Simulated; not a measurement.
**AlAu (Pm-3m): a soft mode frozen in**

Wanted: the energy along a soft mode of AlAu (Pm-3m) and the structure at the end.

Program: an electronic-structure code. Level of theory: DFT LDA, scalar-relativistic, plane waves, norm-conserving pseudopotentials. Results are calculated unless marked as measured.

## (1) Set-up

It takes space group Pm-3m (No. 221, cubic). The conventional cell has a = 3.147 Å, b = 3.147 Å, c = 3.147 Å, α = 90.00°, β = 90.00°, γ = 90.00°. Nearest to Al lie 8 Au at 2.73 Å. Nearest to Au lie 8 Al at 2.73 Å. Farther neighbours are not listed.

## (2) Phonons on a q mesh

The cell comes from relaxations at this level that are not shown. Stability and thermal properties need the whole zone. Linear response on a 4×4×4 q mesh gives force constants as far as a supercell of that size would.

Contents of input.yaml:

```yaml
crystal:
  lattice:
    - [3.1472634365, 0.0, 0.0]
    - [0.0, 3.1472634365, 0.0]
    - [0.0, 0.0, 3.1472634365]
  atoms:
    - { symbol: Al, position: [0.0, 0.0, 0.0] }
    - { symbol: Au, position: [0.5, 0.5, 0.5] }
kpoints:
  mp_grid: { grid: [12, 12, 12] }
hamiltonian:
  xc: lda
  pseudopotentials: { kind: nc }
scf:
  occupations: { method: methfessel_paxton, width: 0.15 }
output:
  eigenvalues: true
phonons:
  method: dfpt
  qmesh: [4, 4, 4]
  temperatures: { t_max: 1000, t_step: 50 }
  qpath:
    path:
      - [[0.0, 0.0, 0.0], [0.0, 0.5, 0.0], [0.5, 0.5, 0.0], [0.0, 0.0, 0.0], [0.5, 0.5, 0.5], [0.0, 0.5, 0.0]]
      - [[0.5, 0.5, 0.5], [0.5, 0.5, 0.0]]
    npoints: 10
```

Launch:

```
$ dft run input.yaml --threads 4 --pin off --max-ram 7168MiB --backend cpu --events-out ev --progress --plain --runs-dir out
```

The program printed:

```text
Engine: dft, aarch64-unknown-linux-gnu
Pseudopotentials: kind: nc
Pseudopotential: Al, nc, valence charge 3, recommended cutoff 598.650497 eV (normal), Al.nc.paw (PseudoDojo's, or run here from an input of PseudoDojo's: the run reads no file of this project's for it)
Pseudopotential: Au, nc, valence charge 19, recommended cutoff 1034.032677 eV (normal), Au.nc.paw (PseudoDojo's, or run here from an input of PseudoDojo's: the run reads no file of this project's for it)
Functional definition: SPW92
  exchange = slater_x
  correlation = pw_c
Crystal: 2 atoms, lattice volume = 31.174 Å³
Basis set: ecut = 1034.032677 eV, 2373 PW (Γ), exchange–correlation on 72×72×72 points (8 copies of the dense FFT grid, shifted against one another)
Bands: 15, of which v1, the nominal top of the filled ones, is band 11 counted from 1 (10 counted from 0)
Symmetry: 48 space group operations
k-points: 84 of 1728
Non-local potential: Al, projectors of the file, l = 0: 2, l = 1: 2, l = 2: 2
Non-local potential: Au, projectors of the file, l = 0: 2, l = 1: 2, l = 2: 2, l = 3: 1
Initial density: superposition of atomic densities (chi_scale 0.1, normalization cell, long waves kept (reshape's long-wave potential 0.00 eV rms))
Initial wavefunctions: pseudopotential atomic-orbital guess
Functional: x = slater, c = lda
SCF iter   1: F=—  HF=-4081.408588 eV  |F-HF|=—  |Δ(HF+E_count)|=         —  Δρ=1.17e-1  dr2=5.10e0  ethr=3.10e-3  ⟨swp⟩=7.2  Hψ=8164  notcnv=0
preconditioner: auto → none  [metal: Δε(μ)=0.020 eV  Ē_g=9.695 eV  σ=0.150 eV  W_gap=0.11  n_scr=6 (ndim 8)  ℏωp=24.9 eV  f_vac=0.000  D(μ)=0.73/eV (n_scr^D=6)  sad-step TF]
SCF iter   2: F=—  HF=-4080.165355 eV  |F-HF|=—  |Δ(HF+E_count)|=    1.24e0  S|Δr|=    0.00e0  Δρ=3.29e-2  dr2=2.96e-1  ethr=3.10e-3  ⟨swp⟩=4.3  Hψ=3469  notcnv=0  defer=7
SCF iter   3: F=—  HF=-4080.080702 eV  |F-HF|=—  |Δ(HF+E_count)|=   8.47e-2  S|Δr|=    0.00e0  Δρ=9.06e-3  dr2=1.83e-2  ethr=1.35e-3  ⟨swp⟩=2.0  Hψ=1956  notcnv=0  defer=7
SCF iter   4: F=—  HF=-4080.075352 eV  |F-HF|=—  |Δ(HF+E_count)|=   5.35e-3  S|Δr|=    0.00e0  Δρ=1.00e-3  dr2=1.37e-4  ethr=8.31e-5  ⟨swp⟩=2.1  Hψ=1877  notcnv=0  defer=6
SCF iter   5: F=—  HF=-4080.075340 eV  |F-HF|=—  |Δ(HF+E_count)|=   1.15e-5  S|Δr|=    0.00e0  Δρ=1.07e-4  dr2=2.81e-6  ethr=6.21e-7  ⟨swp⟩=2.3  Hψ=2413  notcnv=0  defer=6
SCF iter   6: F=—  HF=-4080.075339 eV  |F-HF|=—  |Δ(HF+E_count)|=   1.66e-6  S|Δr|=    0.00e0  Δρ=3.07e-5  dr2=1.32e-7  ethr=1.28e-8  ⟨swp⟩=2.5  Hψ=2010  notcnv=0  defer=6
SCF iter   7: F=—  HF=-4080.075339 eV  |F-HF|=—  |Δ(HF+E_count)|=   5.19e-7  S|Δr|=    0.00e0  Δρ=4.59e-6  dr2=6.95e-9  ethr=6.01e-10  ⟨swp⟩=2.1  Hψ=1889  notcnv=0  defer=6
SCF iter   8: F=—  HF=-4080.075339 eV  |F-HF|=—  |Δ(HF+E_count)|=   1.48e-9  S|Δr|=    0.00e0  Δρ=6.74e-7  dr2=1.65e-10  ethr=3.16e-11  ⟨swp⟩=2.2  Hψ=1924  notcnv=0  defer=6
SCF iter   9: F=-4080.075339 eV  HF=-4080.075339 eV  |F-HF|=1.82e-12  |Δ(HF+E_count)|=  2.68e-11  S|Δr|=    0.00e0  Δρ=4.65e-8  dr2=9.43e-13  ethr=1.00e-12  ⟨swp⟩=12.3  Hψ=9367  notcnv=0
SCF 1 converged in 9 iterations: F = -4080.075339 eV  dr2 = 9.43e-13
Initial density: read from a saved state, or passed on in memory by an earlier SCF of this step, an earlier step, the calling program or the single point that the run made first
iter 1 solved again at ethr=1.49e-7 eV; its pass at ethr=3.10e-3 eV (dr2=3.28e-5 eV) is discarded
SCF iter   1: F=—  HF=-4080.075340 eV  |F-HF|=—  |Δ(HF+E_count)|=         —  Δρ=2.21e-6  dr2=1.14e-9  ethr=1.49e-7  ⟨swp⟩=5.3  Hψ=13686  notcnv=0
eigensolver tolerance schedule: the retry pair's looser diagonalisation over-reported the residual by 28892.58 of it (diagonalisation noise at an unbounded share of the residual, at the tolerance the schedule requests for it); recorded, not acted on — ethr = c·dr2/N_el stays at c = 1.0e-1
preconditioner: auto → none  [metal: Δε(μ)=0.048 eV  Ē_g=10.587 eV  σ=0.150 eV  W_gap=0.27  n_scr=6 (ndim 8)  ℏωp=24.9 eV  f_vac=0.002  D(μ)=0.53/eV (n_scr^D=0)]
SCF iter   2: F=—  HF=-4080.075339 eV  |F-HF|=—  |Δ(HF+E_count)|=   5.73e-7  S|Δr|=    0.00e0  Δρ=2.63e-6  dr2=2.04e-9  ethr=5.17e-12  ⟨swp⟩=4.5  Hψ=3950  notcnv=0
SCF iter   3: F=—  HF=-4080.075339 eV  |F-HF|=—  |Δ(HF+E_count)|=  5.30e-10  S|Δr|=    0.00e0  Δρ=1.06e-6  dr2=2.65e-10  ethr=5.17e-12  ⟨swp⟩=2.2  Hψ=1911  notcnv=0
SCF iter   4: F=—  HF=-4080.075339 eV  |F-HF|=—  |Δ(HF+E_count)|=  5.32e-11  S|Δr|=    0.00e0  Δρ=7.23e-7  dr2=1.22e-10  ethr=1.20e-12  ⟨swp⟩=1.1  Hψ=1268  notcnv=0
SCF iter   5: F=—  HF=-4080.075339 eV  |F-HF|=—  |Δ(HF+E_count)|=  3.32e-11  S|Δr|=    0.00e0  Δρ=3.35e-7  dr2=2.55e-11  ethr=1.00e-12  ⟨swp⟩=1.1  Hψ=1267  notcnv=0
SCF iter   6: F=—  HF=-4080.075339 eV  |F-HF|=—  |Δ(HF+E_count)|=  9.09e-13  S|Δr|=    0.00e0  Δρ=3.22e-7  dr2=2.39e-11  ethr=1.00e-12  ⟨swp⟩=5.4  Hψ=4226  notcnv=0
SCF iter   7: F=-4080.075339 eV  HF=-4080.075339 eV  |F-HF|=5.46e-12  |Δ(HF+E_count)|=  6.82e-12  S|Δr|=    0.00e0  Δρ=1.62e-7  dr2=5.99e-12  ethr=1.00e-12  ⟨swp⟩=2.1  Hψ=3433  notcnv=0
SCF 2 converged in 7 iterations: F = -4080.075339 eV  dr2 = 5.99e-12
phonons: the bands overlap, so this run is a metal and interpolates without the dipole-dipole term. If the crystal is really an insulator or semiconductor, its LO-TO splitting is missing
NSCF: frozen V_eff on 84 k-points
WARN: eigensolver did not converge (k=79): 1 band(s) unlocked after 2 eigensolves, warm-restarted (20 sweeps on the last) at ethr=1.05e-12 eV (storage-precision floor; scheduled 1.00e-12 eV) (lowest unlocked band 14, counted from 0; max residual 1.59e-5 eV among the unlocked bands, 1.59e-5 eV over every band; other slots of this pass that fall short are told together in one closing line; warning suppressed until the next SCF loop or pass starts)
NSCF: frozen V_eff on 196 k-points
DFPT response loops at q = (0, 0, 0) (fractional): preconditioner auto → Kerker (q_TF=auto, 2.574 Å⁻¹) (partly filled bands, converged f_vac=0.002); β = 1.00, the filter's whole step (`scf.mixing.beta` (0.50) is not read by the response loops under this deck's `scf.mixing.preconditioner`; to damp them name `kerker` or `kerker_dos`, under which they read `scf.mixing.beta`, and type it under 1.00, their step now; both keys bind the ground state too); Broyden in place of MSR1
NSCF: frozen V_eff on 1176 k-points
DFPT response loops at q = (0, 0, 0.25) (fractional): mixed as the last ones told, above
NSCF: frozen V_eff on 686 k-points
DFPT response loops at q = (0, 0, -0.5) (fractional): mixed as the last ones told, above
NSCF: frozen V_eff on 2016 k-points
DFPT response loops at q = (0, 0.25, 0.25) (fractional): mixed as the last ones told, above
NSCF: frozen V_eff on 1176 k-points
DFPT response loops at q = (0, 0.25, -0.5) (fractional): mixed as the last ones told, above
NSCF: frozen V_eff on 686 k-points
DFPT response loops at q = (0, -0.5, -0.5) (fractional): mixed as the last ones told, above
NSCF: frozen V_eff on 1872 k-points
DFPT response loops at q = (0.25, 0.25, 0.25) (fractional): mixed as the last ones told, above
NSCF: frozen V_eff on 2016 k-points
DFPT response loops at q = (0.25, 0.25, -0.5) (fractional): mixed as the last ones told, above
NSCF: frozen V_eff on 1176 k-points
DFPT response loops at q = (0.25, -0.5, -0.5) (fractional): mixed as the last ones told, above
NSCF: frozen V_eff on 392 k-points
DFPT response loops at q = (-0.5, -0.5, -0.5) (fractional): mixed as the last ones told, above
SCF converged after 9 iterations
Stability not checked: this state was not tested for a lower state beside it, because cold or Methfessel-Paxton smearing, or corrected tetrahedra, fill the levels in a way that the test cannot read (fill_not_monotonic; see scf.lower_state_search)
Free energy (F): -4080.075339 eV
Harris-Foulkes:  -4080.075339 eV  (|F-HF|=1.82e-12)
Internal energy: -4080.075713 eV  (E = F + TS)
E sigma→0 (E₀):  -4080.075433 eV
Entropy (-TS):   0.000373 eV (0.187 meV/atom)
Fermi energy:    16.453250 eV
--- Per-component energies (eV) ---
  E_band       = -284.917030
  E_kinetic    = 1178.123032
  E_local      = -3013.042564  (includes V_loc(G=0)·N_el)
  E_nonlocal   = 72.992884
  E_hartree    = 1007.955714
  E_xc         = -715.396331
  E_vxc        = -538.901860  (∫ρ·V_xc dr)
  E_ewald      = -2610.708446
  E_smearing   = 0.000373  (= −TS)
  E_closure    = -0.000000  (closes the sum)
  Σ components = -4080.075339   (vs F -4080.075339, Δ=0.00e0)
--- Band table (eV; the first three rows and the last of 84) ---
  k-point 0: bands = [... 7 lower, 11.4687, 11.4687, 11.4687, 19.2442, 19.2442, 19.2442, 23.6888, 24.0568]
  k-point 1: bands = [... 7 lower, 11.3881, 11.3881, 11.4773, 18.3772, 19.4344, 19.4344, 23.8890, 23.9096]
  k-point 2: bands = [... 7 lower, 11.1806, 11.1806, 11.5010, 16.7787, 19.9707, 19.9707, 23.5207, 24.0655]
  k-point 83: bands = [... 7 lower, 12.4781, 12.4781, 16.0712, 17.1571, 17.1571, 17.1571, 18.7690, 20.3177]
--- Phonons (Γ-DFPT): 2 representative perturbations + reference (Σ response iterations 5) ---
  ASR residual: 2.231e-5 → 0.000e0 eV/Å²; symmetrization residual: 1.027e-5 eV/Å²
  ASR residual per site (eV/Å²): 7.48e-6 2.23e-5
  Γ frequencies (cm⁻¹): 0.00 0.00 0.00 159.48 159.48 159.48
--- Phonons (arbitrary-q DFPT): 10 irreducible q on the 4×4×4 mesh ---
  q = [0.0000, 0.0000, 0.0000] (star 1, of the zone-centre solve; hermiticity 9.25e-6, symmetrization 1.96e-14): -0.00 0.00 0.00 159.48 159.48 159.48
  q = [0.0000, 0.0000, 0.2500] (star 6, 4 solved perturbations in 1848 linear systems a pass and spin channel, the states on 588 of 1728 k-point pairs; hermiticity 3.13e-7, symmetrization 1.04e-12, the responses' own estimated error 1.2e-4 eV/Å²): 20.34 20.34 68.10 175.96 175.96 231.95
  q = [0.0000, 0.0000, -0.5000] (star 3, 4 solved perturbations in 1078 linear systems a pass and spin channel, the states on 343 of 1728 k-point pairs; hermiticity 1.73e-13, symmetrization 7.74e-13, the responses' own estimated error 1.4e-4 eV/Å²): 30.39 30.39 86.21 183.95 183.95 286.80
  q = [0.0000, 0.2500, 0.2500] (star 12, 4 solved perturbations in 3108 linear systems a pass and spin channel, the states on 1008 of 1728 k-point pairs; hermiticity 1.70e-6, symmetrization 2.94e-14, the responses' own estimated error 9.7e-5 eV/Å²): -5.99 20.84 70.78 177.84 209.84 249.22
  q = [0.0000, 0.2500, -0.5000] (star 12, 6 solved perturbations on 588 of 1728 k-point pairs; hermiticity 1.91e-6, symmetrization 8.23e-14, the responses' own estimated error 1.1e-4 eV/Å²): 18.02 51.26 53.94 177.62 221.26 266.50
  q = [0.0000, -0.5000, -0.5000] (star 3, 4 solved perturbations in 1078 linear systems a pass and spin channel, the states on 343 of 1728 k-point pairs; hermiticity 1.20e-5, symmetrization 1.91e-13, the responses' own estimated error 9.2e-5 eV/Å²): -46.70 -46.70 -42.15 168.31 243.31 243.31
  q = [0.2500, 0.2500, 0.2500] (star 8, 2 solved perturbations on 936 of 1728 k-point pairs; hermiticity 2.72e-6, symmetrization 8.75e-13, the responses' own estimated error 8.6e-5 eV/Å²): 40.52 40.52 52.19 208.18 208.18 240.13
  q = [0.2500, 0.2500, -0.5000] (star 12, 4 solved perturbations in 3108 linear systems a pass and spin channel, the states on 1008 of 1728 k-point pairs; hermiticity 5.71e-6, symmetrization 4.23e-13, the responses' own estimated error 9.3e-5 eV/Å²): 33.51 37.68 54.17 206.80 214.36 249.74
  q = [0.2500, -0.5000, -0.5000] (star 6, 4 solved perturbations in 1848 linear systems a pass and spin channel, the states on 588 of 1728 k-point pairs; hermiticity 4.40e-6, symmetrization 3.79e-13, the responses' own estimated error 9.0e-5 eV/Å²): 30.86 30.86 57.35 201.42 235.17 235.17
  q = [-0.5000, -0.5000, -0.5000] (star 1, 2 solved perturbations on 196 of 1728 k-point pairs; hermiticity 7.53e-13, symmetrization 1.75e-13, the responses' own estimated error 7.8e-5 eV/Å²): 66.30 66.30 66.30 218.87 218.87 218.87
  sum rule: each row above includes the acoustic sum rule's correction from the zone centre's row sums; it moved no ω² by more than (0.27 cm⁻¹)²
  mesh force constants: q→R imaginary residual 4.54e-18; ASR residual 2.231e-5 → 0.000e0 eV/Å²; symmetrization residual 4.441e-15 eV/Å²
  interpolated dispersion: 62 rows × 6 modes
  density of states and harmonic sums: on the 20×20×20 q-mesh, interpolated from the force constants of a 4×4×4 supercell (no non-analytic term)
  largest difference from the sums on the solved wave vectors: F 3.96e-2 eV, S 4.79e-5 and C_V 8.80e-6 eV/K
  zero-point energy: 0.047117 eV/cell   skipped modes (ω ≤ 0): 104, of them read as no rigid motion or as one in doubt: 101 (2.791e-1 modes/cell left out, lowest -46.70 cm⁻¹)   left out of the sums: 4.66e-2 of the cell's modes: C_V's classical limit lies that fraction below 3 k_B per atom; for a crystal, a wire or a layer, F and S can be off by more, and a phonons.interpolated_qmesh denser along its periods is the remedy for the sampling
```

Wall time 7.3 min (4 threads of Arm Neoverse V1, shared host); peak memory 3.3 GiB.

Numbers from this step:

```
volume per atom                                         : 15.59 Å³
gap on the k-mesh                                       : 0 eV
sum-rule residual before enforcement                    : 2.23e-5 eV/Å²
lowest frequency on the path                            : -46.70 cm⁻¹
point group                                             : m-3m
highest frequency on the path or at a solved wavevector : 286.8 cm⁻¹
highest optical mode at the zone centre (no LO-TO term) : 159.5 cm⁻¹
lowest optical zone-centre mode                         : 159.5 cm⁻¹
lowest mode on the q mesh (acoustic modes at Γ apart)   : -46.7 cm⁻¹
```

Frequencies (cm⁻¹) solved at each irreducible wavevector; negative means imaginary. Frequencies by wavevector, by row:

| q in reciprocal lattice units | star | mode 1 | mode 2 | mode 3 | mode 4 | mode 5 | mode 6 |
| --- | --- | --- | --- | --- | --- | --- | --- |
| 0 0 0 | 1 | 0 | 0 | 0 | 159.5 | 159.5 | 159.5 |
| 0 0 0.25 | 6 | 20.3 | 20.3 | 68.1 | 176 | 176 | 231.9 |
| 0 0 -0.5 | 3 | 30.4 | 30.4 | 86.2 | 183.9 | 183.9 | 286.8 |
| 0 0.25 0.25 | 12 | -6 | 20.8 | 70.8 | 177.8 | 209.8 | 249.2 |
| 0 0.25 -0.5 | 12 | 18 | 51.3 | 53.9 | 177.6 | 221.3 | 266.5 |
| 0 -0.5 -0.5 | 3 | -46.7 | -46.7 | -42.1 | 168.3 | 243.3 | 243.3 |
| 0.25 0.25 0.25 | 8 | 40.5 | 40.5 | 52.2 | 208.2 | 208.2 | 240.1 |
| 0.25 0.25 -0.5 | 12 | 33.5 | 37.7 | 54.2 | 206.8 | 214.4 | 249.7 |
| 0.25 -0.5 -0.5 | 6 | 30.9 | 30.9 | 57.4 | 201.4 | 235.2 | 235.2 |
| -0.5 -0.5 -0.5 | 1 | 66.3 | 66.3 | 66.3 | 218.9 | 218.9 | 218.9 |

Interpolated from a 4×4×4 q mesh. Phonon branches along the path, in cm⁻¹:

| point | branch 1 | branch 2 | branch 3 | branch 4 | branch 5 | branch 6 |
| --- | --- | --- | --- | --- | --- | --- |
| Γ | 0 | 0 | 0 | 160 | 160 | 160 |
| halfway | 20 | 20 | 68 | 176 | 176 | 232 |
| X | 30 | 30 | 86 | 184 | 184 | 287 |
| halfway | 18 | 51 | 54 | 178 | 221 | 266 |
| M | -47 | -47 | -42 | 168 | 243 | 243 |
| halfway | -6 | 21 | 71 | 178 | 210 | 249 |
| Γ | 0 | 0 | 0 | 160 | 160 | 160 |
| halfway | 40 | 40 | 52 | 208 | 208 | 240 |
| R | 66 | 66 | 66 | 219 | 219 | 219 |
| halfway | 34 | 38 | 54 | 207 | 214 | 250 |
| X | 30 | 30 | 86 | 184 | 184 | 287 |
| jump to R | 66 | 66 | 66 | 219 | 219 | 219 |
| halfway | 31 | 31 | 57 | 201 | 235 | 235 |
| M | -47 | -47 | -42 | 168 | 243 | 243 |

The phonon branches as a text plot (rows in cm⁻¹):

```
    280 |      *****                                   ***
    266 |     *     *                                **
    252 |    *       **  *****                      *
    238 |   *        ******   *        ****       **         ****
    224 |           *      **        **    *********      ***
    210 |          *         * *        ***       ****     **
    196 |  *      *           *     *  *             ***     *
    183 |   ********       ******    **                 **    **
    169 |***        *******    *** **                           *
    155 |*                       **
    141 |
    127 |
    113 |
     99 |
     85 |     ****                                      **
     71 |   **    **       ****              *****     *  **
     58 |          *      *    *    *****  ***  ***** *    ***
     44 |  *      * *           *       *****     ******    *
     30 | *  ******* *   *       * *   *           ***  **   **
     16 |****              ******    **
      2 |*           *           ****
    -12 |           *     ********
    -26 |            **  **                                   **
    -40 |             ****                                     **
         Γ      X      M          Γ            R        X|R     M
```

Symmetry leaves 10 wavevectors to solve. The lowest mode among them, the acoustic zeros apart, lies at q = (0, -0.5, -0.5) and is imaginary, 46.7i cm⁻¹, so the energy falls along it.

## (3) The mode frozen in, largest atomic shift 0 Å

The mode followed lies at q = (0, -0.5, -0.5) with frequency 42.2i cm⁻¹, one of the unstable modes though not the softest. At small amplitude the distorted cell has space group no. 129 by a symmetry search on the positions. The undistorted cell that holds it gives the zero of energy on the same k mesh.

System of this step: AlAu. It takes space group Pm-3m (No. 221, cubic). The conventional cell has a = 3.147 Å, b = 3.147 Å, c = 3.147 Å, α = 90.00°, β = 90.00°, γ = 90.00°. Al has 8 Au at 2.73 Å nearest. Nearest to Au lie 8 Al at 2.73 Å. Farther neighbours are not listed.

input.yaml, the sections that differ from step 2:

```yaml
crystal:
  lattice:
    - [-3.1472634365, 0.0, 0.0]
    - [0.0, -3.1472634365, -3.1472634365]
    - [0.0, -3.1472634365, 3.1472634365]
  atoms:
    - { symbol: Al, position: [0.0, 1.0, 0.0] }
    - { symbol: Al, position: [0.0, 0.5, 0.5] }
    - { symbol: Au, position: [0.5, 0.0, 0.5] }
    - { symbol: Au, position: [0.5, 0.5, 0.0] }
kpoints:
  mp_grid: { grid: [12, 10, 10] }
output:
  forces: true
  stress: true
  eigenvalues: true
# hamiltonian, scf: as in step 2
# phonons: removed
```

The program printed:

```text
[...]
Crystal: 4 atoms, lattice volume = 62.349 Å³
Basis set: ecut = 1034.032677 eV, 4733 PW (Γ)
Bands: 27, of which v1, the nominal top of the filled ones, is band 22 counted from 1 (21 counted from 0)
Symmetry: 32 space group operations
[...]
k-points: 147 of 1200
[...]
k-point 0: bands = [... 18 lower, 12.4205, 12.6190, 12.6190, 15.1376, 17.4512, 19.2454, 19.2454, 19.2455, ... 1 higher]
  k-point 1: bands = [... 18 lower, 11.9236, 12.1735, 13.1612, 15.5323, 17.7049, 18.9153, 19.0041, 19.3836, ... 1 higher]
  k-point 2: bands = [... 18 lower, 11.3899, 11.4364, 13.8316, 16.0300, 18.2378, 18.4104, 18.5817, 19.7850, ... 1 higher]
  k-point 146: bands = [... 18 lower, 12.6185, 12.6185, 12.6191, 12.6191, 15.1374, 15.1374, 17.4505, 17.4505, ... 1 higher]
[key lines of the parts left out:]
SCF converged after 7 iterations
Free energy (F): -8160.146797 eV
Fermi energy:    16.482014 eV
P = ⅓ Tr σ = 0.1892 GPa (1.892 kbar)
```

The job ended after 11 s (4 threads; peak memory 0.8 GiB).

This step gave:

* pressure: 0.1892 GPa
* energy from the undistorted cell: 0 meV/atom

The run ends at a pressure of 0.19 GPa.

(Part 1 of 3 ends here.)

[Logs are printed without paths, hosts, clocks, repeated set-up lines and the standing remarks that a program may print on its own settings, such as how far it seeks lower states.]

[Hosts, paths, dates, database ids (printed as entryN), source tags and the programs' standing remarks are cut or masked in the printed files.]
